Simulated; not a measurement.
# La5Zn2Sn: valence-band photoemission

Aim: the valence spectrum of La5Zn2Sn from He I to hard X-rays, and which orbitals make each feature. Spin–orbit coupling is left out of the bands unless a step names it.

Main program and level: unnamed code; DFT, PBE, plane-wave PAW, default files, scalar-relativistic, in the first sound run; inputs show where later runs differ.

### Step 1. The structure

It takes space group I4/mcm (No. 140, tetragonal). The conventional cell has a = 8.328 Å, b = 8.328 Å, c = 14.334 Å, α = 90.00°, β = 90.00°, γ = 90.00°. Nearest to La lie 4 Zn at 3.30 Å and 2 Sn at 3.58 Å. La has 3 Zn at 3.24 to 3.26 Å and 2 Sn at 3.43 Å and 1 La at 3.51 Å nearest. Nearest to Sn lie 10 La at 3.43 to 3.58 Å. Nearest to Zn lie 1 Zn at 2.92 Å and 8 La at 3.24 to 3.30 Å. Farther neighbours are not listed.

Structure file:

```cif
data_structure
_symmetry_space_group_name_H-M 'P 1'
_symmetry_Int_Tables_number 1
_cell_length_a 9.2758
_cell_length_b 9.2758
_cell_length_c 9.2758
_cell_angle_alpha 126.655
_cell_angle_beta 126.655
_cell_angle_gamma 78.815
_cell_volume 497.04
loop_
_atom_site_label
_atom_site_type_symbol
_atom_site_fract_x
_atom_site_fract_y
_atom_site_fract_z
_atom_site_occupancy
La1 La 0.50000 0.50000 0.00000 1
La2 La 0.00000 0.00000 0.00000 1
La3 La 0.01832 0.51832 0.83370 1
La4 La 0.51832 0.68462 0.50000 1
La5 La 0.68462 0.18462 0.16630 1
La6 La 0.18462 0.01832 0.50000 1
La7 La 0.48168 0.31538 0.50000 1
La8 La 0.98168 0.48168 0.16630 1
La9 La 0.81538 0.98168 0.50000 1
La10 La 0.31538 0.81538 0.83370 1
Sn11 Sn 0.75000 0.75000 0.00000 1
Sn12 Sn 0.25000 0.25000 0.00000 1
Zn13 Zn 0.87617 0.62383 0.50000 1
Zn14 Zn 0.37617 0.87617 0.25234 1
Zn15 Zn 0.12383 0.37617 0.50000 1
Zn16 Zn 0.62383 0.12383 0.74766 1
```

### Step 2. The base run

The base run gives the projected DOS, from which the spectra are built. The DOS is taken on a denser mesh than the density.

input.yaml

```yaml
crystal:
  lattice:
    - [-4.16385, 4.16385, 7.167]
    - [4.16385, -4.16385, 7.167]
    - [4.16385, 4.16385, -7.167]
  atoms:
    - { symbol: La, position: [0.5, 0.5, 0.0] }
    - { symbol: La, position: [0.0, 0.0, 0.0] }
    - { symbol: La, position: [0.01832, 0.51832, 0.8337] }
    - { symbol: La, position: [0.51832, 0.68462, 0.5] }
    - { symbol: La, position: [0.68462, 0.18462, 0.1663] }
    - { symbol: La, position: [0.18462, 0.01832, 0.5] }
    - { symbol: La, position: [0.48168, 0.31538, 0.5] }
    - { symbol: La, position: [0.98168, 0.48168, 0.1663] }
    - { symbol: La, position: [0.81538, 0.98168, 0.5] }
    - { symbol: La, position: [0.31538, 0.81538, 0.8337] }
    - { symbol: Sn, position: [0.75, 0.75, 0.0] }
    - { symbol: Sn, position: [0.25, 0.25, 0.0] }
    - { symbol: Zn, position: [0.87617, 0.62383, 0.5] }
    - { symbol: Zn, position: [0.37617, 0.87617, 0.25234] }
    - { symbol: Zn, position: [0.12383, 0.37617, 0.5] }
    - { symbol: Zn, position: [0.62383, 0.12383, 0.74766] }
kpoints:
  mp_grid: { grid: [6, 6, 6] }
  band_path:
    path:
      - [[0.0, 0.0, 0.0], [0.0, 0.0, 0.5], [0.25, 0.25, 0.25], [0.0, 0.5, 0.0], [0.0, 0.0, 0.0], [0.5, 0.5, -0.5], [0.334383, 0.665617, -0.334383]]
      - [[-0.334383, 0.334383, 0.334383], [0.0, 0.0, 0.0]]
      - [[0.0, 0.0, 0.5], [-0.168766, 0.168766, 0.5]]
      - [[0.5, 0.5, -0.168766], [0.5, 0.5, -0.5]]
    npoints: 6
scf:
  occupations: { method: fermi_dirac, width: 0.05 }
  n_extra_bands: 36
hamiltonian:
  xc: pbe
  pseudopotentials: { kind: paw }
output:
  forces: true
  stress: true
  dos:
    projected: true
    de: 0.05
    e_range: [-28, 12]
    nscf_kmesh: { grid: [10, 10, 10] }
  fatbands: true
```

Command:

```sh
$ dft run input.yaml --threads 4 --pin off --max-ram 8192MiB --backend cpu --events-out ev --progress --plain --runs-dir out
```

Numbers of over 12 decimals in the logs are rounded to 6 here.

The log of the run:

```text
La: projections on atomic orbitals take those of the free atom [Kr 4d10] 4f0 5s2 5p6 5d1 6s2, of charge +0.00 (hamiltonian.pseudopotentials.projection_atoms); the dataset's partial waves leave at most 1.9e-5 of an orbital's norm unspanned inside its sphere
scf.n_extra_bands = 36 over 93 filled bands (N_el = 186.0): the run solves 129 bands
Engine: dft, aarch64-unknown-linux-gnu
Pseudopotentials: kind: paw
Pseudopotential: La, paw, valence charge 11, recommended cutoff 420 eV (normal), La.paw
Pseudopotential: Sn, paw, valence charge 14, recommended cutoff 420 eV (normal), Sn.paw
Pseudopotential: Zn, paw, valence charge 12, recommended cutoff 420 eV (normal), Zn.paw
Functional definition: PBE
  parameter kappa = 0.804
  parameter beta = 0.066725
  exchange = pbe_x(kappa = kappa, mu = beta*pi^2/3)
  correlation = pbe_c(beta = beta)
Crystal: 16 atoms, lattice volume = 497.036 Å³
Basis set: ecut = 420 eV, 9691 PW (Γ), exchange–correlation on 128×128×128 points (8 copies of the dense FFT grid, shifted against one another)
Bands: 129, of which v1, the nominal top of the filled ones, is band 93 counted from 1 (92 counted from 0)
Symmetry: 16 space group operations
Space group: I4/mcm (ITA 140), of the structure as read, at distance tolerance 7.9e-5 Å
k-points: 30 of 216
Non-local potential: La, projectors of the file, l = 0: 3, l = 1: 2, l = 2: 2, l = 3: 3
Non-local potential: Sn, projectors of the file, l = 0: 2, l = 1: 2, l = 2: 2, l = 3: 2
Non-local potential: Zn, projectors of the file, l = 0: 2, l = 1: 2, l = 2: 3, l = 3: 1
PAW form: soft (Blöchl's): semilocal exchange-correlation on the pseudo side does not see the compensation charge
PAW one-centre angular grid: La, 590 points (default); XC on 64 Gauss nodes
PAW one-centre angular grid: Sn, 590 points (default); XC on 64 Gauss nodes
PAW one-centre angular grid: Zn, 590 points (default); XC on 64 Gauss nodes
Initial density: superposition of atomic densities (neutral atoms: chi_scale 0, normalization atom), corrected by the library's trained network
Initial wavefunctions: pseudopotential atomic-orbital guess
Functional: x = pbe(κ = 0.804, μ = 0.219515), c = pbe(β = 0.066725)
SCF iter   1: F=—  HF=-87831.405668 eV  |F-HF|=—  |Δ(HF+E_count)|=         —  Δρ=3.75e-3  dr2=2.30e-1  ethr=1.77e-3  ⟨swp⟩=10.6  Hψ=25466  notcnv=0
preconditioner: auto → Kerker (q_TF=auto, 2.316 Å⁻¹)  [metal: Δε(μ)=0.011 eV  Ē_g=11.859 eV  σ=0.050 eV  W_gap=0.06  n_scr=112 (ndim 8)  ℏωp=21.5 eV  f_vac=0.000  D(μ)=25.65/eV (n_scr^D=246)]
SCF iter   2: F=—  HF=-87831.386562 eV  |F-HF|=—  |Δ(HF+E_count)|=   1.91e-2  Δρ=2.06e-3  dr2=4.38e-2  ethr=1.24e-4  ⟨swp⟩=5.1  Hψ=7106  notcnv=0
SCF iter   3: F=—  HF=-87831.383745 eV  |F-HF|=—  |Δ(HF+E_count)|=   2.82e-3  Δρ=1.01e-3  dr2=5.66e-3  ethr=2.36e-5  ⟨swp⟩=5.1  Hψ=7826  notcnv=0  defer=2
SCF iter   4: F=—  HF=-87831.382653 eV  |F-HF|=—  |Δ(HF+E_count)|=   1.09e-3  Δρ=6.13e-4  dr2=1.52e-3  ethr=3.04e-6  ⟨swp⟩=2.2  Hψ=6491  notcnv=0
SCF iter   5: F=—  HF=-87831.382280 eV  |F-HF|=—  |Δ(HF+E_count)|=   3.73e-4  Δρ=1.67e-4  dr2=1.86e-4  ethr=8.18e-7  ⟨swp⟩=2.0  Hψ=4914  notcnv=0
SCF iter   6: F=—  HF=-87831.382290 eV  |F-HF|=—  |Δ(HF+E_count)|=   1.03e-5  Δρ=3.37e-5  dr2=8.56e-6  ethr=1.00e-7  ⟨swp⟩=2.0  Hψ=4480  notcnv=0
SCF iter   7: F=—  HF=-87831.382053 eV  |F-HF|=—  |Δ(HF+E_count)|=   2.37e-4  Δρ=1.09e-5  dr2=9.02e-7  ethr=4.60e-9  ⟨swp⟩=2.0  Hψ=6442  notcnv=0
SCF iter   8: F=—  HF=-87831.382053 eV  |F-HF|=—  |Δ(HF+E_count)|=   1.00e-7  Δρ=4.85e-6  dr2=1.13e-7  ethr=4.85e-10  ⟨swp⟩=2.0  Hψ=6624  notcnv=0
SCF iter   9: F=-87831.382053 eV  HF=-87831.382053 eV  |F-HF|=3.54e-9  |Δ(HF+E_count)|=   2.39e-8  Δρ=9.71e-7  dr2=7.83e-9  ethr=5.38e-11  ⟨swp⟩=10.4  Hψ=16467  notcnv=0
SCF 1 converged in 9 iterations: F = -87831.382053 eV  dr2 = 7.83e-9
  greatest PAW one-centre occupation: 0.990 electrons in one spin orbital (limit 2), on the Sn atom at site 11 (counted from 0), in its partial waves of l = 2
NSCF: frozen V_eff on 58 k-points
NSCF: frozen V_eff on 102 k-points
SCF converged after 9 iterations
Free energy (F): -87831.382053 eV
Harris-Foulkes:  -87831.382053 eV  (|F-HF|=3.54e-9)
Internal energy: -87831.162651 eV  (E = F + TS)
E sigma→0 (E₀):  -87831.272352 eV
Entropy (-TS):   -0.219402 eV (-13.713 meV/atom)
Fermi energy:    10.621167 eV
--- Per-component energies (eV) ---
  E_band       = -452.273602
  E_kinetic    = 2816.339129
  E_local      = -12984.858952  (includes V_loc(G=0)·N_el)
  E_nonlocal   = 3321.060297
  E_hartree    = 5585.608432
  E_xc         = -2705.261411
  E_vxc        = -1872.749740  (∫ρ·V_xc dr)
  E_paw        = -69729.521248  (= ΣΔE_a)
  E_vpaw       = -2903.280954  (= ΣTr[D̂ρ^β])
  E_aug_tail   = -0.001440  (compensation charges beyond the density's cutoff)
  E_ewald      = -14134.527459
  E_smearing   = -0.219402  (= −TS)
  E_closure    = 0.000000  (closes the sum)
  Σ components = -87831.382053   (vs F -87831.382053, Δ=0.00e0)
--- Forces (eV/Å), atoms counted from 1 ---
  atom   1  La    -0.00000000    -0.00000000     0.00000000
  atom   2  La    -0.00000000     0.00000000    -0.00000000
  atom   3  La    -0.07686435    -0.07686435    -0.00561081
  atom   4  La     0.07686435    -0.07686435    -0.00561081
  atom   5  La     0.07686435     0.07686435    -0.00561081
  atom   6  La    -0.07686435     0.07686435    -0.00561081
  atom   7  La    -0.07686435     0.07686435     0.00561081
  atom   8  La     0.07686435     0.07686435     0.00561081
  atom   9  La     0.07686435    -0.07686435     0.00561081
  atom  10  La    -0.07686435    -0.07686435     0.00561081
  atom  11  Sn    -0.00000000     0.00000000     0.00000000
  atom  12  Sn    -0.00000000     0.00000000     0.00000000
  atom  13  Zn    -0.04367949     0.04367949    -0.00000000
  atom  14  Zn     0.04367949     0.04367949    -0.00000000
  atom  15  Zn     0.04367949    -0.04367949    -0.00000000
  atom  16  Zn    -0.04367949    -0.04367949    -0.00000000
  max |Σ_I F_I| component: 4.16e-17 eV/Å
--- Stress (GPa, compression-positive) ---
       -0.115599       0.000000       0.000000
        0.000000      -0.115599       0.000000
       -0.000000      -0.000000      -0.613501
  P = ⅓ Tr σ = -0.2816 GPa (-2.816 kbar)
--- Band table (eV; the first three rows and the last of 30) ---
  k-point 0: bands = [... 89 lower, 10.2956, 10.4583, 10.4583, 10.5797, 10.5827, 10.6987, 10.7484, 10.7484, ... 32 higher]
  k-point 1: bands = [... 89 lower, 10.2995, 10.3088, 10.4896, 10.5113, 10.6324, 10.6614, 10.6825, 10.8016, ... 32 higher]
  k-point 2: bands = [... 89 lower, 10.3067, 10.3765, 10.6361, 10.7072, 10.7498, 10.7787, 10.8106, 10.8604, ... 32 higher]
  k-point 29: bands = [... 89 lower, 10.3896, 10.4415, 10.5396, 10.5396, 10.6703, 10.6703, 10.7302, 11.0436, ... 32 higher]
```

Run time: 8.6 min. Hardware: 4 threads of Arm Neoverse N1, shared host; peak memory 3.8 GiB; 34 min of CPU time.

This step gave:

```yaml
free_energy: -87831.3821 eV
energy_at_zero_smearing: -87831.2724 eV
smearing_term_ts: 0.2194 eV
fermi_energy: 10.62 eV
symmetry_operations: 16
pressure: -0.2816 GPa
zero_of_energy: Fermi level
share_of_occupied_states_in_no_projected_shell: 0.0076 of the occupied states in the window
dos_at_the_fermi_level: 28.00 states/eV/cell
```

The electronic bands at the labelled points (eV, zero at the Fermi level; # counts the bands kept):

```csv
point,#40,#41,#42,#43,#44,#45,#46,#47
Γ,-0.33,-0.16,-0.16,-0.04,-0.04,0.08,0.13,0.13
halfway,-0.31,-0.16,-0.07,-0.05,0.01,0.10,0.14,0.14
X,-0.30,-0.16,0.00,0.07,0.12,0.13,0.30,0.32
halfway,-0.32,-0.22,0.05,0.06,0.09,0.15,0.22,0.28
P,-0.36,-0.13,-0.13,0.05,0.05,0.18,0.18,0.21
halfway,-0.27,-0.11,-0.11,-0.01,-0.01,0.18,0.18,0.32
N,-0.38,-0.12,-0.12,-0.05,-0.05,0.20,0.20,0.30
halfway,-0.31,-0.26,-0.11,-0.08,0.00,0.03,0.04,0.23
Γ,-0.33,-0.16,-0.16,-0.04,-0.04,0.08,0.13,0.13
halfway,-0.22,-0.18,-0.18,-0.18,-0.02,0.03,0.03,0.10
M,-0.23,-0.18,-0.08,-0.08,0.05,0.05,0.11,0.42
halfway,-0.38,-0.23,-0.10,0.02,0.05,0.08,0.20,0.23
S,-0.40,-0.14,-0.08,-0.03,-0.03,0.12,0.13,0.16
jump to S0,-0.40,-0.14,-0.08,-0.03,-0.03,0.12,0.13,0.16
halfway,-0.29,-0.20,-0.15,-0.07,0.03,0.06,0.08,0.29
Γ,-0.33,-0.16,-0.16,-0.04,-0.04,0.08,0.13,0.13
jump to X,-0.30,-0.16,0.00,0.07,0.12,0.13,0.30,0.32
halfway,-0.39,-0.17,-0.11,0.10,0.10,0.25,0.28,0.31
R,-0.40,-0.36,-0.18,0.06,0.08,0.15,0.21,0.23
jump to G,-0.40,-0.36,-0.18,0.06,0.08,0.15,0.21,0.23
halfway,-0.36,-0.29,-0.17,-0.09,0.05,0.11,0.17,0.32
M,-0.23,-0.18,-0.08,-0.08,0.05,0.05,0.11,0.42
```

Of the projections kept (La s, La d, La f, Sn s, Sn p, Zn s, Zn d, not projected), the largest for each band there; the rest of the weight can lie on other orbitals:

```csv
point,#40,#41,#42,#43,#44,#45,#46,#47
Γ,La d 0.81,La d 0.80,La d 0.80,La d 0.58,La d 0.97,La d 0.44,La d 0.45,La d 0.45
X,La d 0.52,La d 0.79,La d 0.54,La d 0.88,La d 0.85,La d 0.93,La d 0.68,La d 0.88
P,La d 0.61,La d 0.81,La d 0.81,La d 0.76,La d 0.76,La d 0.73,La d 0.73,La d 0.92
N,La d 0.77,La d 0.66,La d 0.66,La d 0.63,La d 0.63,La d 0.79,La d 0.79,La d 0.71
Γ,La d 0.81,La d 0.80,La d 0.80,La d 0.58,La d 0.97,La d 0.44,La d 0.45,La d 0.45
M,La d 0.68,La d 0.87,La d 0.58,La d 0.58,La d 0.93,La d 0.93,La d 0.68,La d 0.84
```

The DOS has structure finer than the step of the table below, so its rows give means over 1 eV, whole bins alone (the curve runs from -22.1 to 1.32 eV). Peaks (eV: height): total -20.6: 200, -17.0: 82.4, -16.3: 114, -6.8: 166; La 5d -1.9: 6.67, -1.2: 10.7, 0.1: 24.1, 0.9: 13.3; Zn 3d -6.8: 155; La 6s -4.6: 2.30, -2.2: 3.59, -1.9: 2.71, -1.2: 3.22; Sn 5p -2.2: 3.59, -1.9: 5.03, -1.5: 4.65, -0.8: 2.05.

* holds the states left over by the projection beside any projected weight of its own, shared among the starred shells. Table of DOS by E, zero at the Fermi level; means over each step; 7 of 12 lines; values in states/eV/cell:

```csv
E (eV),total,La 5d,Zn 3d,La 6s,Sn 5p,La 4f,Zn 4s
-21,17.5,0.0242,0,0.00541,2.0e-4,0.00205,2.2e-4
-20,2.50,0.00346,0,7.7e-4,2.9e-5,2.9e-4,3.1e-5
-19,0,0,0,0,0,0,0
-18,0,0,0,0,0,0,0
-17,30.6,0.434,0.0173,0.330,0.242,0.0151,0.138
-16,29.4,0.238,0.0178,0.0781,0.0385,0.0125,0.0215
-15,0,0,0,0,0,0,0
-14,0,0,0,0,0,0,0
-13,0,0,0,0,0,0,0
-12,0,0,0,0,0,0,0
-11,0,0,0,0,0,0,0
-10,0,0,0,0,0,0,0
-9,0,0,0,0,0,0,0
-8,0,0,0,0,0,0,0
-7,43.8,0.927,39.5,0.617,0.00137,0.0565,0.0485
-6,0.236,0.0376,0.0345,0.00987,1.4e-5,0.00147,4.7e-5
-5,3.07,0.621,0.0327,0.731,0.0201,0.0161,1.47
-4,2.32,0.756,0.0191,0.379,0.0117,0.0215,1.04
-3,2.86,1.07,0.0172,0.380,0.0990,0.0420,1.16
-2,10.2,4.26,0.0213,2.02,3.23,0.166,0.162
-1,12.8,8.03,0.0351,1.64,1.71,0.504,0.119
0,24.2,18.1,0.0873,1.34,0.727,2.07,0.210
```

Simulated valence spectra by photon energy, shown to 13 eV, since a deeper line would dwarf them at some energies; the 100 % can be that line's tail at the edge; this run's widths, added to any smearing of the DOS itself: Gaussian 0.35 eV, Lorentzian 0.2 eV plus 0.08 an eV of depth. Intensity against binding energy, zero at the Fermi level; values in % of the maximum within 13 eV:

```csv
binding energy (eV),21.2 eV,100 eV,1486.7 eV,5950 eV,9251.7 eV
-1,2.83,0.426,1.41,4.21,4.86
0,61.6,4.04,18.1,45.6,46.6
1,63.5,3.16,19.4,57.2,63.1
2,37.2,1.96,13.5,49.6,59.7
3,9.80,1.58,5.44,19.8,25.0
4,6.85,2.43,5.59,18.7,24.1
5,5.64,5.30,8.12,21.6,27.7
6,8.70,23.7,24.8,30.2,32.6
7,27.4,83.1,83.2,83.1,82.6
8,3.66,10.5,11.7,17.0,18.9
9,1.24,3.33,4.86,11.9,14.6
10,0.643,1.67,3.63,13.0,16.5
11,0.403,1.07,3.69,16.6,21.4
12,-,0.819,4.54,23.4,30.6
```

Maxima picked by a test of local sharpness, so broad peaks and shoulders can be missing; peaks within 0.45 eV of a curve's cut are left out. Valence peaks, by row:

```csv
photon energy (eV),binding energy (eV),height (% of the maximum within 13 eV),main shell,its share (%)
21.2,6.75,33.08,Zn 3d,81.38
21.2,4.55,8.792,La 5d,86.83
21.2,3.4,14.48,La 5d,94.3
21.2,0.35,100,La 5d,97.45
100,20.55,6.147,Sn 4d,95.1
100,16.55,5.527,La 5p,89.15
100,6.8,100,Zn 3d,99.43
100,0.25,5.689,La 4f,76.7
1487,20.55,76.14,Sn 4d,94.49
1487,16.55,101.4,La 5p,95.24
1487,6.8,100,Zn 3d,93.93
1487,4.65,8.61,Zn 3d,39.37
1487,3.45,8.009,La 5d,40.06
1487,0.35,28.64,La 5d,79.97
5950,20.5,153.3,Sn 4d,81.07
5950,16.55,678.8,La 5p,98.53
5950,6.75,100,Zn 3d,58.61
5950,4.6,30.46,Zn 4s,48.49
5950,3.45,30.51,Zn 4s,47.33
5950,1.8,52.9,La 5d,38.24
5950,0.35,73.01,La 5d,73.39
9252,20.45,141.7,Sn 4d,71.69
9252,16.55,912.8,La 5p,98.94
9252,6.75,100,Sn 5s,48.41
9252,4.6,40.56,Zn 4s,52.76
9252,3.45,39.28,Zn 4s,53.26
9252,1.8,62.62,Sn 5p,39.03
9252,0.35,74.59,La 5d,64.25
```

Shapes are the site's partial DOS without matrix elements, which overweights lines from ligand s bands. The intensity, Zn L-alpha by emission energy less the core level's binding energy, zero at the Fermi level; read off at these points:

```csv
emission energy less the core level's binding energy (eV),"intensity, Zn L-alpha (% of the unpolarised maximum)"
-22.00,0.174
-21.50,0.186
-21.00,0.200
-20.50,0.215
-20.00,0.233
-19.50,0.252
-19.00,0.275
-18.50,0.303
-18.00,0.337
-17.50,0.379
-17.00,0.428
-16.50,0.475
-16.00,0.513
-15.50,0.553
-15.00,0.607
-14.50,0.678
-14.00,0.770
-13.50,0.884
-13.00,1.03
-12.50,1.21
-12.00,1.45
-11.50,1.78
-11.00,2.21
-10.50,2.84
-10.00,3.77
-9.50,5.24
-9.00,7.76
-8.50,12.6
-8.00,23.1
-7.50,49.0
-7.00,91.9
-6.78,99.9
-6.50,87.4
-6.00,44.5
-5.50,21.3
-5.00,11.8
-4.50,7.49
-4.00,5.13
-3.50,3.74
-3.00,2.84
-2.50,2.23
-2.00,1.83
-1.50,1.54
-1.00,1.35
-0.50,1.22
0.00,1.02
0.50,0.806
1.00,0.680
```

Window up to 1.3 eV. Shell moments, by row:

```csv
element,shell,occupied states an atom,centre of occupied part (eV),rms width of occupied part (eV),centre up to the window's top (eV),rms width up to the window's top (eV)
La,6s,0.6949,-3.361,3.863,-2.782,3.831
La,5p,5.833,-16.57,0.2967,-16.57,0.2967
La,6p*,0.1944,-1.887,2.035,-0.7135,1.981
La,5d,2.41,-1.865,3.01,-0.7371,2.53
La,4f,0.154,-1.358,2.619,0.7553,1.232
Sn,5s,1.391,-6.642,1.869,-6.388,2.274
Sn,5p,2.879,-2.317,3.342,-2.014,3.285
Sn,4d,9.987,-20.54,0.4327,-20.53,0.6549
Zn,4s,1.067,-4.303,2.693,-3.967,2.885
Zn,3d,9.937,-6.771,0.4322,-6.753,0.5632
Zn,4p*,0.09035,-0.7725,0.9746,0.08552,1.002
```

Recipe: projected DOS times atomic cross section and asymmetry factor (linear light, 54.7° from the polarisation), occupied states only, Fermi edge at 20 K, a Lorentzian width of 0.2 eV growing by 0.08 eV per eV of binding energy, and a resolution of 0.35 eV. Curves are cut 10 eV under the photon energy, above any shell that the free atom's threshold puts out of reach, or at the lower edge of the window: 11.2 eV at 21.2 eV, 22.1 eV at 100 eV, 22.1 eV at 1486.7 eV, 22.1 eV at 5950 eV and 22.1 eV at 9251.7 eV. A star in tables and legends marks shells that hold the states left over by the projection (0.8 % of the filled ones), a stand-in for orbitals that the files don't project on. Matrix elements of the solid and inelastic losses aren't modelled, nor non-dipole terms, which matter above 3 keV.

Share of each shell in the spectrum's area (%), by photon energy:

```csv
shell,21.2 eV,100 eV,1486.7 eV,5950 eV,9251.7 eV
La 6s,0.1,0.2,0.5,1.2,1.6
La 5p,0.0,7.6,39.3,72.2,78.5
La 5d,80.1,0.7,6.9,4.3,3.1
La 4f,0.4,3.8,0.6,0.1,0.0
Sn 5s,0.0,0.2,0.8,1.8,2.4
Sn 5p,3.5,0.2,0.9,1.5,1.5
Sn 4d,0.0,9.6,31.0,14.2,9.5
Zn 4s,0.1,0.3,0.8,1.4,1.6
Zn 3d,15.5,77.5,19.2,3.2,1.6
```

At the Fermi level the DOS is 28.00 states/eV a cell, and on the broadened curves La 5d holds 74 % of the total there.

(Continued in part 2 of 3.)

[Logs are printed without paths, hosts, clocks, repeated set-up lines and the standing remarks that a program may print on its own settings, such as how far it seeks lower states.]

[Hosts, paths, dates, database ids (printed as entryN), source tags and the programs' standing remarks are cut or masked in the printed files.]

[Maps of the electrostatic potential energy from the program leave out the sawtooth potential of an applied field or a dipole correction, so their vacuum need not be flat; work functions include it.]

[Peak lists hold at most the 14 tallest peaks of each spectrum; further lines can be left out.]
